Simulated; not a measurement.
# Li2O (Fm-3m): V_Li, q = +1

One charge state (+1) of a vacancy in Li2O (Fm-3m), run in a cell of 81 host atoms with 1 Li taken out.

Main program and level: unnamed code; plane-wave PAW DFT, PBEsol; relaxation and single points of a defect supercell at fixed charge in a uniform background.

## Step 1: Set-up

The cell holds 80 atoms: 53 Li and 27 O. Its edges and angles: a = 9.712 Å, b = 9.712 Å, c = 9.712 Å, α = 60.0°, β = 60.0°, γ = 60.0°. It derives from Li2O (space group Fm-3m). Nearest the centre at fractional (0.250, 0.583, 0.583): O26 at 1.98 Å, O44 at 1.98 Å, O50 at 1.98 Å, O53 at 1.98 Å, Li40 at 2.29 Å, Li16 at 2.29 Å, Li22 at 2.29 Å, Li25 at 2.29 Å. The cell carries charge +1.

The host's dielectric constants go in as inputs: 2.94 for the electrons alone, 7.44 with the ions, from a response run on this crystal (DFPT, PBEsol) at that run's own cell.

The cell's shortest repeat is 9.7 Å.

## Step 2: Geometry, PBEsol

Each atom starts 0.05 Å or so off its site in a random direction: a symmetric start keeps its symmetry, and would miss off-centre moves and Jahn–Teller distortions. Forces are taken at one point at (¼, ¼, ¼). The cell holds 1 electron fewer than the neutral one, with a uniform background that keeps it neutral on the whole.

A first try with fixed occupations did not converge (100 cycles in all, 25 s). This run has a Fermi–Dirac width of 0.01 eV.

Contents of qp1.relax_smeared/input.yaml:

```yaml
crystal:
  lattice:
    - [0.0, 6.86718926, 6.86718926]
    - [6.86718926, 0.0, 6.86718926]
    - [6.86718926, 6.86718926, 0.0]
  atoms:
    - { symbol: Li, position: [0.25, 0.25, 0.25] }
    - { symbol: Li, position: [0.08333333, 0.08333333, 0.08333333] }
    - { symbol: O, position: [0.0, 0.0, 0.0] }
    - { symbol: Li, position: [0.25, 0.25, 0.58333333] }
    - { symbol: Li, position: [0.08333333, 0.08333333, 0.41666667] }
    - { symbol: O, position: [0.0, 0.0, 0.33333333] }
    - { symbol: Li, position: [0.25, 0.25, 0.91666667] }
    - { symbol: Li, position: [0.08333333, 0.08333333, 0.75] }
    - { symbol: O, position: [0.0, 0.0, 0.66666667] }
    - { symbol: Li, position: [0.25, 0.58333333, 0.25] }
    - { symbol: Li, position: [0.08333333, 0.41666667, 0.08333333] }
    - { symbol: O, position: [0.0, 0.33333333, 0.0] }
    - { symbol: Li, position: [0.08333333, 0.41666667, 0.41666667] }
    - { symbol: O, position: [0.0, 0.33333333, 0.33333333] }
    - { symbol: Li, position: [0.25, 0.58333333, 0.91666667] }
    - { symbol: Li, position: [0.08333333, 0.41666667, 0.75] }
    - { symbol: O, position: [0.0, 0.33333333, 0.66666667] }
    - { symbol: Li, position: [0.25, 0.91666667, 0.25] }
    - { symbol: Li, position: [0.08333333, 0.75, 0.08333333] }
    - { symbol: O, position: [0.0, 0.66666667, 0.0] }
    - { symbol: Li, position: [0.25, 0.91666667, 0.58333333] }
    - { symbol: Li, position: [0.08333333, 0.75, 0.41666667] }
    - { symbol: O, position: [0.0, 0.66666667, 0.33333333] }
    - { symbol: Li, position: [0.25, 0.91666667, 0.91666667] }
    - { symbol: Li, position: [0.08333333, 0.75, 0.75] }
    - { symbol: O, position: [0.0, 0.66666667, 0.66666667] }
    - { symbol: Li, position: [0.58333333, 0.25, 0.25] }
    - { symbol: Li, position: [0.41666667, 0.08333333, 0.08333333] }
    - { symbol: O, position: [0.33333333, 0.0, 0.0] }
    - { symbol: Li, position: [0.58333333, 0.25, 0.58333333] }
    - { symbol: Li, position: [0.41666667, 0.08333333, 0.41666667] }
    - { symbol: O, position: [0.33333333, 0.0, 0.33333333] }
    - { symbol: Li, position: [0.58333333, 0.25, 0.91666667] }
    - { symbol: Li, position: [0.41666667, 0.08333333, 0.75] }
    - { symbol: O, position: [0.33333333, 0.0, 0.66666667] }
    - { symbol: Li, position: [0.58333333, 0.58333333, 0.25] }
    - { symbol: Li, position: [0.41666667, 0.41666667, 0.08333333] }
    - { symbol: O, position: [0.33333333, 0.33333333, 0.0] }
    - { symbol: Li, position: [0.58333333, 0.58333333, 0.58333333] }
    - { symbol: Li, position: [0.41666667, 0.41666667, 0.41666667] }
    - { symbol: O, position: [0.33333333, 0.33333333, 0.33333333] }
    - { symbol: Li, position: [0.58333333, 0.58333333, 0.91666667] }
    - { symbol: Li, position: [0.41666667, 0.41666667, 0.75] }
    - { symbol: O, position: [0.33333333, 0.33333333, 0.66666667] }
    - { symbol: Li, position: [0.58333333, 0.91666667, 0.25] }
    - { symbol: Li, position: [0.41666667, 0.75, 0.08333333] }
    - { symbol: O, position: [0.33333333, 0.66666667, 0.0] }
    - { symbol: Li, position: [0.58333333, 0.91666667, 0.58333333] }
    - { symbol: Li, position: [0.41666667, 0.75, 0.41666667] }
    - { symbol: O, position: [0.33333333, 0.66666667, 0.33333333] }
    - { symbol: Li, position: [0.58333333, 0.91666667, 0.91666667] }
    - { symbol: Li, position: [0.41666667, 0.75, 0.75] }
    - { symbol: O, position: [0.33333333, 0.66666667, 0.66666667] }
    - { symbol: Li, position: [0.91666667, 0.25, 0.25] }
    - { symbol: Li, position: [0.75, 0.08333333, 0.08333333] }
    - { symbol: O, position: [0.66666667, 0.0, 0.0] }
    - { symbol: Li, position: [0.91666667, 0.25, 0.58333333] }
    - { symbol: Li, position: [0.75, 0.08333333, 0.41666667] }
    - { symbol: O, position: [0.66666667, 0.0, 0.33333333] }
    - { symbol: Li, position: [0.91666667, 0.25, 0.91666667] }
    - { symbol: Li, position: [0.75, 0.08333333, 0.75] }
    - { symbol: O, position: [0.66666667, 0.0, 0.66666667] }
    - { symbol: Li, position: [0.91666667, 0.58333333, 0.25] }
    - { symbol: Li, position: [0.75, 0.41666667, 0.08333333] }
    - { symbol: O, position: [0.66666667, 0.33333333, 0.0] }
    - { symbol: Li, position: [0.91666667, 0.58333333, 0.58333333] }
    - { symbol: Li, position: [0.75, 0.41666667, 0.41666667] }
    - { symbol: O, position: [0.66666667, 0.33333333, 0.33333333] }
    - { symbol: Li, position: [0.91666667, 0.58333333, 0.91666667] }
    - { symbol: Li, position: [0.75, 0.41666667, 0.75] }
    - { symbol: O, position: [0.66666667, 0.33333333, 0.66666667] }
    - { symbol: Li, position: [0.91666667, 0.91666667, 0.25] }
    - { symbol: Li, position: [0.75, 0.75, 0.08333333] }
    - { symbol: O, position: [0.66666667, 0.66666667, 0.0] }
    - { symbol: Li, position: [0.91666667, 0.91666667, 0.58333333] }
    - { symbol: Li, position: [0.75, 0.75, 0.41666667] }
    - { symbol: O, position: [0.66666667, 0.66666667, 0.33333333] }
    - { symbol: Li, position: [0.91666667, 0.91666667, 0.91666667] }
    - { symbol: Li, position: [0.75, 0.75, 0.75] }
    - { symbol: O, position: [0.66666667, 0.66666667, 0.66666667] }
  host:
    repeats: [3, 3, 3]
    atoms:
      - { symbol: Li, position: [0.75, 0.75, 0.75] }
      - { symbol: Li, position: [0.25, 0.25, 0.25] }
      - { symbol: O, position: [0.0, 0.0, 0.0] }
total_charge: 1
basis:
  ecutwfc: 420
  xc_grid: 2
hamiltonian:
  xc: pbesol
  pseudopotentials: { kind: paw, paw: { folder: soft_1 }, xc_functional: pbe }
kpoints:
  mp_grid: { grid: [1, 1, 1], shift: [0.25, 0.25, 0.25] }
scf:
  occupations: { method: fermi_dirac, width: 0.01 }
  max_iter: 100
output:
  forces: true
  charged_corrections:
    epsilon: 2.94
    static_epsilon: 7.44
    defect_position: [0.25, 0.583333, 0.583333]
relax:
  f_tol: 0.02
  max_steps: 80
  random_displacement: { amplitude: 0.05, seed: 1684 }
checkpoint:
  write: "../qp1.relax_smeared.run"
  compress: false
  write_wavefunctions: true
  write_every: 100000
```

Run with:

```
$ dft run input.yaml --threads 4 --pin off --max-ram 7536MiB --backend cpu --events-out ev --progress --plain --runs-dir out
```

Numbers of over 12 decimals in the logs are rounded to 6 here.

Log:

```text
[... repeated set-up lines and file paths are left out, and long positions are rounded to six places ...]
Engine: dft, x86_64-unknown-linux-gnu
Pseudopotentials: kind: paw
Pseudopotential: Li, paw, valence charge 3, recommended cutoff 420 eV (normal), soft_1/Li.paw
Pseudopotential: O, paw, valence charge 6, recommended cutoff 420 eV (normal), soft_1/O.paw
Functional definition: PBEsol
  exchange = pbesol_x
  correlation = pbesol_c
Crystal: 80 atoms, lattice volume = 647.690 Å³
Basis set: ecut = 420 eV, 12627 PW (Γ), exchange–correlation on 144×144×144 points (8 copies of the dense FFT grid, shifted against one another)
Bands: 240, of which v1, the nominal top of the filled ones, is band 160 counted from 1 (159 counted from 0)
Symmetry: 1 space group operations
k-points: 1
Non-local potential: Li, projectors of the file, l = 0: 3, l = 1: 2, l = 2: 1
Non-local potential: O, projectors of the file, l = 0: 2, l = 1: 2, l = 2: 1
PAW form: soft (Blöchl's): semilocal exchange-correlation on the pseudo side does not see the compensation charge
PAW frozen core: O, regenerated for the run's functional, and the local potential with it (the file was generated under x = pbe(κ = 0.804, μ = 0.219515), c = pbe(β = 0.066725))
PAW one-centre angular grid: Li, 110 points (default); XC on 64 Gauss nodes
PAW one-centre angular grid: O, 110 points (default); XC on 64 Gauss nodes
Initial density: superposition of atomic densities (chi_scale 0.1, normalization cell, long waves kept (reshape's long-wave potential 0.19 eV rms))
Initial wavefunctions: pseudopotential atomic-orbital guess
Functional: x = pbesol(κ = 0.804, μ = 0.123457), c = pbesol(β = 0.046)
SCF iter   1: F=—  HF=-25981.925951 eV  |F-HF|=—  |Δ(HF+E_count)|=         —  Δρ=6.12e-2  dr2=2.45e1  ethr=3.10e-3  ⟨swp⟩=5.0  Hψ=933  notcnv=0  defer=50
preconditioner: auto → Resta (q_TF=auto, 2.426 Å⁻¹)  ε∞=3.0  [insulator: Δε(μ)=0.104 eV  Ē_g=15.113 eV  σ=0.010 eV  W_gap=0.99  n_scr=168 (ndim 8)  ℏωp=21.3 eV  f_vac=0.000  D(μ)=2.21/eV (n_scr^D=0)  ε∞_Penn≈3.0]
SCF iter   2: F=—  HF=-25981.548113 eV  |F-HF|=—  |Δ(HF+E_count)|=   3.78e-1  Δρ=4.75e-2  dr2=1.75e1  ethr=3.10e-3  ⟨swp⟩=2.0  Hψ=289  notcnv=0  defer=75
SCF iter   3: F=—  HF=-25982.124109 eV  |F-HF|=—  |Δ(HF+E_count)|=   5.76e-1  Δρ=3.69e-2  dr2=1.00e1  ethr=3.10e-3  ⟨swp⟩=3.0  Hψ=388  notcnv=0  defer=75
SCF iter   4: F=—  HF=-25982.165862 eV  |F-HF|=—  |Δ(HF+E_count)|=   4.18e-2  Δρ=2.39e-2  dr2=4.97e0  ethr=3.10e-3  ⟨swp⟩=2.0  Hψ=168  notcnv=0  defer=75
SCF iter   5: F=—  HF=-25981.582286 eV  |F-HF|=—  |Δ(HF+E_count)|=   5.84e-1  Δρ=1.57e-2  dr2=1.89e0  ethr=1.55e-3  ⟨swp⟩=2.0  Hψ=168  notcnv=0  defer=75
SCF iter   6: F=—  HF=-25981.631761 eV  |F-HF|=—  |Δ(HF+E_count)|=   4.95e-2  Δρ=1.52e-2  dr2=2.34e0  ethr=5.91e-4  ⟨swp⟩=1.0  Hψ=276  notcnv=0  defer=75
SCF iter   7: F=—  HF=-25981.425402 eV  |F-HF|=—  |Δ(HF+E_count)|=   2.06e-1  Δρ=8.77e-3  dr2=6.96e-1  ethr=5.91e-4  ⟨swp⟩=2.0  Hψ=166  notcnv=0  defer=75
SCF iter   8: F=—  HF=-25981.350327 eV  |F-HF|=—  |Δ(HF+E_count)|=   7.51e-2  Δρ=5.78e-3  dr2=1.86e-1  ethr=2.18e-4  ⟨swp⟩=2.0  Hψ=172  notcnv=0  defer=75
SCF iter   9: F=—  HF=-25981.373339 eV  |F-HF|=—  |Δ(HF+E_count)|=   2.30e-2  Δρ=2.21e-2  dr2=4.12e0  ethr=5.82e-5  ⟨swp⟩=2.0  Hψ=277  notcnv=0  defer=75  recentre
SCF iter  10: F=—  HF=-25981.341332 eV  |F-HF|=—  |Δ(HF+E_count)|=   3.20e-2  Δρ=3.32e-3  dr2=9.20e-2  ethr=5.82e-5  ⟨swp⟩=2.0  Hψ=245  notcnv=0  defer=75
SCF iter  11: F=—  HF=-25981.335597 eV  |F-HF|=—  |Δ(HF+E_count)|=   5.73e-3  Δρ=1.74e-3  dr2=2.25e-2  ethr=2.87e-5  ⟨swp⟩=1.0  Hψ=165  notcnv=0  defer=75
SCF iter  12: F=—  HF=-25981.335428 eV  |F-HF|=—  |Δ(HF+E_count)|=   1.69e-4  Δρ=2.34e-3  dr2=3.23e-2  ethr=7.03e-6  ⟨swp⟩=1.0  Hψ=165  notcnv=0  defer=75
SCF iter  13: F=—  HF=-25981.334529 eV  |F-HF|=—  |Δ(HF+E_count)|=   8.99e-4  Δρ=8.80e-4  dr2=5.58e-3  ethr=7.03e-6  ⟨swp⟩=1.0  Hψ=165  notcnv=0  defer=75
SCF iter  14: F=—  HF=-25981.334987 eV  |F-HF|=—  |Δ(HF+E_count)|=   4.58e-4  Δρ=7.57e-4  dr2=4.78e-3  ethr=1.74e-6  ⟨swp⟩=1.0  Hψ=165  notcnv=0  defer=75
SCF iter  15: F=—  HF=-25981.334871 eV  |F-HF|=—  |Δ(HF+E_count)|=   1.16e-4  Δρ=3.28e-4  dr2=9.05e-4  ethr=1.49e-6  ⟨swp⟩=1.0  Hψ=165  notcnv=0  defer=75
SCF iter  16: F=—  HF=-25981.334852 eV  |F-HF|=—  |Δ(HF+E_count)|=   1.90e-5  Δρ=1.65e-4  dr2=1.51e-4  ethr=2.83e-7  ⟨swp⟩=1.0  Hψ=165  notcnv=0  defer=75
SCF iter  17: F=-25981.334841 eV  HF=-25981.334847 eV  |F-HF|=6.09e-6  |Δ(HF+E_count)|=   5.32e-6  Δρ=2.91e-5  dr2=6.85e-6  ethr=3.12e-9  ⟨swp⟩=2.0  Hψ=492  notcnv=0
SCF 1 converged in 17 iterations: F = -25981.334841 eV  dr2 = 6.85e-6
  greatest PAW one-centre occupation: 1.000 electrons in one spin orbital (limit 2), on the Li atom at site 59 (counted from 0), in its partial waves of l = 0
relax step   1: F+E_penalty+E_count = -25981.33484089 eV  Δ(F+E_penalty+E_count) = +0.000e0 eV  max|allowed force component| = 1.063e0 eV/Å  Δτ_max = 0.0000 Å  (17 SCF iters, dr2 threshold 1.00e-5 eV, accepted)
[... the SCF cycles and remarks between the steps are left out from here to the last step ...]
relax step   2: F+E_penalty+E_count = -25982.18446415 eV  Δ(F+E_penalty+E_count) = -8.496e-1 eV  max|allowed force component| = 5.988e-1 eV/Å  Δτ_max = 0.0928 Å  (10 SCF iters, dr2 threshold 7.06e-5 eV, accepted)
relax step   3: F+E_penalty+E_count = -25982.75389775 eV  Δ(F+E_penalty+E_count) = -5.694e-1 eV  max|allowed force component| = 8.834e-2 eV/Å  Δτ_max = 0.1864 Å  (9 SCF iters, dr2 threshold 2.24e-5 eV, accepted)
relax step   4: F+E_penalty+E_count = -25982.76521818 eV  Δ(F+E_penalty+E_count) = -1.132e-2 eV  max|allowed force component| = 2.385e-2 eV/Å  Δτ_max = 0.0253 Å  (10 SCF iters, dr2 threshold 4.88e-7 eV, accepted)
SCF iter   1: F=—  HF=-25982.765761 eV  |F-HF|=—  |Δ(HF+E_count)|=         —  Δρ=1.19e-3  dr2=8.60e-3  ethr=1.39e-4  ⟨swp⟩=5.0  Hψ=504  notcnv=0  defer=42
SCF iter   2: F=—  HF=-25982.765640 eV  |F-HF|=—  |Δ(HF+E_count)|=   1.21e-4  Δρ=5.25e-4  dr2=2.63e-3  ethr=2.69e-6  ⟨swp⟩=1.0  Hψ=276  notcnv=0  defer=73
SCF iter   3: F=—  HF=-25982.765586 eV  |F-HF|=—  |Δ(HF+E_count)|=   5.46e-5  Δρ=2.59e-4  dr2=8.85e-4  ethr=8.21e-7  ⟨swp⟩=1.0  Hψ=165  notcnv=0  defer=73
SCF iter   4: F=—  HF=-25982.765481 eV  |F-HF|=—  |Δ(HF+E_count)|=   1.05e-4  Δρ=8.65e-5  dr2=1.76e-4  ethr=2.77e-7  ⟨swp⟩=1.0  Hψ=165  notcnv=0  defer=73
SCF iter   5: F=—  HF=-25982.765444 eV  |F-HF|=—  |Δ(HF+E_count)|=   3.65e-5  Δρ=3.57e-5  dr2=3.62e-5  ethr=5.49e-8  ⟨swp⟩=3.0  Hψ=268  notcnv=0  defer=73
SCF iter   6: F=—  HF=-25982.765784 eV  |F-HF|=—  |Δ(HF+E_count)|=   3.39e-4  Δρ=1.43e-5  dr2=3.15e-6  ethr=1.13e-8  ⟨swp⟩=2.0  Hψ=237  notcnv=0  defer=73
SCF iter   7: F=—  HF=-25982.765784 eV  |F-HF|=—  |Δ(HF+E_count)|=   2.60e-7  Δρ=6.30e-6  dr2=5.62e-7  ethr=9.86e-10  ⟨swp⟩=2.0  Hψ=243  notcnv=0  defer=73
SCF iter   8: F=—  HF=-25982.765783 eV  |F-HF|=—  |Δ(HF+E_count)|=   3.73e-9  Δρ=6.13e-6  dr2=1.32e-7  ethr=1.75e-10  ⟨swp⟩=2.0  Hψ=236  notcnv=0  defer=73
SCF iter   9: F=-25982.765783 eV  HF=-25982.765783 eV  |F-HF|=3.73e-8  |Δ(HF+E_count)|=   7.67e-9  Δρ=4.29e-6  dr2=6.15e-8  ethr=3.13e-11  ⟨swp⟩=3.0  Hψ=488  notcnv=0
SCF 5 converged in 9 iterations: F = -25982.765783 eV  dr2 = 6.15e-8
relax step   5: F+E_penalty+E_count = -25982.76578345 eV  Δ(F+E_penalty+E_count) = -5.653e-4 eV  max|allowed force component| = 1.820e-2 eV/Å  Δτ_max = 0.0159 Å  (9 SCF iters, accepted)
NSCF: frozen V_eff on 1 k-points
the band table was solved once a step of the walk had ended and its energy, with any forces and stress, was formed, with the checks that follow a solve (1079 applications of the Hamiltonian). They found nothing against the state; [...]
SCF converged after 9 iterations
Free energy (F): -25982.765783 eV
Harris-Foulkes:  -25982.765783 eV  (|F-HF|=3.73e-8)
Internal energy: -25982.738069 eV  (E = F + TS)
E sigma→0 (E₀):  -25982.751926 eV
Entropy (-TS):   -0.027714 eV (-0.346 meV/atom)
Fermi energy:    2.748761 eV
--- Per-component energies (eV) ---
  E_band       = -4573.262796
  E_kinetic    = 5490.850004
  E_local      = -15516.371072  (includes V_loc(G=0)·N_el)
  E_nonlocal   = 407.313654
  E_hartree    = 5103.044002
  E_xc         = -2420.924356
  E_vxc        = -3116.150635  (∫ρ·V_xc dr)
  E_paw        = -5438.948666  (= ΣΔE_a)
  E_vpaw       = -2045.029710  (= ΣTr[D̂ρ^β])
  E_aug_tail   = 0.036465  (compensation charges beyond the density's cutoff)
  E_ewald      = -13608.690873
  E_core_change = 0.952774  (= ΣΔE_core)
  E_smearing   = -0.027714  (= −TS)
  E_closure    = -0.000000  (closes the sum)
  E_deformation_potential = 17.503003  (in the stress; not in F)
  Σ components = -25982.765783   (vs F -25982.765783, Δ=0.00e0)
--- Forces (eV/Å), atoms counted from 1 ---
  atom   1  Li    -0.00683104     0.00125952    -0.00422984
  atom   2  Li     0.00289679    -0.00399666     0.00136089
  [... 13 atoms left out ...]
  atom  16  Li     0.00628303     0.00126665     0.00660668
  [... 5 atoms left out ...]
  atom  22  Li     0.00512062     0.00679907     0.00631811
  [... 2 atoms left out ...]
  atom  25  Li     0.01262898     0.00456735     0.00975825
  atom  26  O     -0.00294552    -0.00178648    -0.00035005
  [... 13 atoms left out ...]
  atom  40  Li     0.00971219     0.00099922     0.00681609
  [... 2 atoms left out ...]
  atom  43  Li     0.00854571     0.00327286     0.00904657
  atom  44  O     -0.00197039    -0.00200824    -0.00098458
  [... 4 atoms left out ...]
  atom  49  Li     0.00776835     0.00384497     0.01820062
  atom  50  O     -0.00094515    -0.00178352    -0.00438891
  [... 2 atoms left out ...]
  atom  53  O     -0.00389748    -0.00390672    -0.00523944
  [... 27 atoms left out ...]
  max |Σ_I F_I| component: 1.79e-5 eV/Å
--- Charged-cell corrections in eV (Makov–Payne, q = +1.000 e, ε = 7.440) ---
  F (periodic)     = -25982.765783  (uncorrected; the corrections below are reported, never added to it)
  E_corr1          = +0.323047  (monopole, q²α_M/2εL)
  F Makov-Payne    = -25982.442736  (F + E_corr1; no measured alignment; for a localised charge, not one spread in a band: unchecked)
  no potential alignment in this run, which stands beside a crystal: run the host's input off dft write-host-input, and read the two finished runs by dft place-levels (neither reads a slab, a wire or a sheet, whose cell leaves a vacuum)
--- Band table (eV) ---
  k-point 0: bands = ["-39.3767", "-39.3353", "-39.3233", "-39.3230", [... 232 left out ...] "16.0267", "16.1057", "16.1076", "16.1200"]
--- Relaxed structure (5 steps of the walk, 5 accepted, 0 SCFs on fresh bases) ---
  F+E_penalty+E_count = -25982.76578345 eV   max|allowed force component| = 1.820e-2 eV/Å
  atoms:
    - { symbol: Li, position: [0.247365, 0.251250, 0.251808] }
    - { symbol: Li, position: [0.082200, 0.083624, 0.084534] }
    [... 13 atoms left out ...]
    - { symbol: Li, position: [0.098141, 0.431553, 0.735364] }
    [... 5 atoms left out ...]
    - { symbol: Li, position: [0.098099, 0.734512, 0.432390] }
    [... 2 atoms left out ...]
    - { symbol: Li, position: [0.100086, 0.732687, 0.733689] }
    - { symbol: O, position: [-0.015579, 0.671722, 0.672476] }
    [... 13 atoms left out ...]
    - { symbol: Li, position: [0.401173, 0.431449, 0.432324] }
    [... 2 atoms left out ...]
    - { symbol: Li, position: [0.399615, 0.433225, 0.733915] }
    - { symbol: O, position: [0.338225, 0.317941, 0.672486] }
    [... 4 atoms left out ...]
    - { symbol: Li, position: [0.399155, 0.732499, 0.434606] }
    - { symbol: O, position: [0.338197, 0.671705, 0.318680] }
    [... 2 atoms left out ...]
    - { symbol: O, position: [0.338441, 0.671901, 0.672744] }
    [... 27 atoms left out ...]
```

It took 30 s on 4 threads of Intel Xeon 6975P-C (Granite Rapids), shared host; peak memory 1.3 GiB; 1.7 min of CPU time.

Step by step:

```
step  energy less that of the first step (eV)  largest force component (eV/Å)
   1                                   0.0000                          1.0627
   2                                  -0.8496                          0.5988
   3                                  -1.4191                          0.0883
   4                                  -1.4304                          0.0239
   5                                  -1.4309                          0.0182
```

The atoms that moved most (Å, from the sites as typed, ahead of the random displacement, the mean shift of all atoms taken out):

```
atom      dx      dy      dz  length
Li49  -0.002  -0.001  -0.239   0.239
Li25  -0.236  -0.001  -0.003   0.236
Li43  -0.002  -0.232  -0.002   0.232
Li22  -0.004   0.205  -0.004   0.205
Li16  -0.004  -0.003   0.205   0.205
Li40   0.204  -0.003  -0.004   0.204
 O53   0.072   0.073   0.072   0.126
 O50  -0.071  -0.071   0.069   0.122
```

The largest force component ends at 0.0182 eV/Å, within the tolerance of 0.02 eV/Å. The energy fell by 1.43 eV, counted from the randomly displaced start.

The atoms nearest to the centre after the run:

```
atom  distance (Å)
Li49         2.049
Li25         2.058
Li43         2.062
Li22         2.080
Li40         2.080
Li16         2.085
 O50         2.099
 O44         2.104
 O26         2.106
 O53         2.113
```

[end of part 1 of 2]

[Logs are printed without paths, hosts, clocks, repeated set-up lines and the standing remarks that a program may print on its own settings, such as how far it seeks lower states.]

[Hosts, paths, dates, database ids (printed as entryN), source tags and the programs' standing remarks are cut or masked in the printed files.]

[A defect's name tells the site on which it was built; relaxed atoms can leave that site.]

[For some hosts the program warned that the k-mesh of the response run may be too coarse for force constants and the static dielectric constant; such warnings are not shown here.]
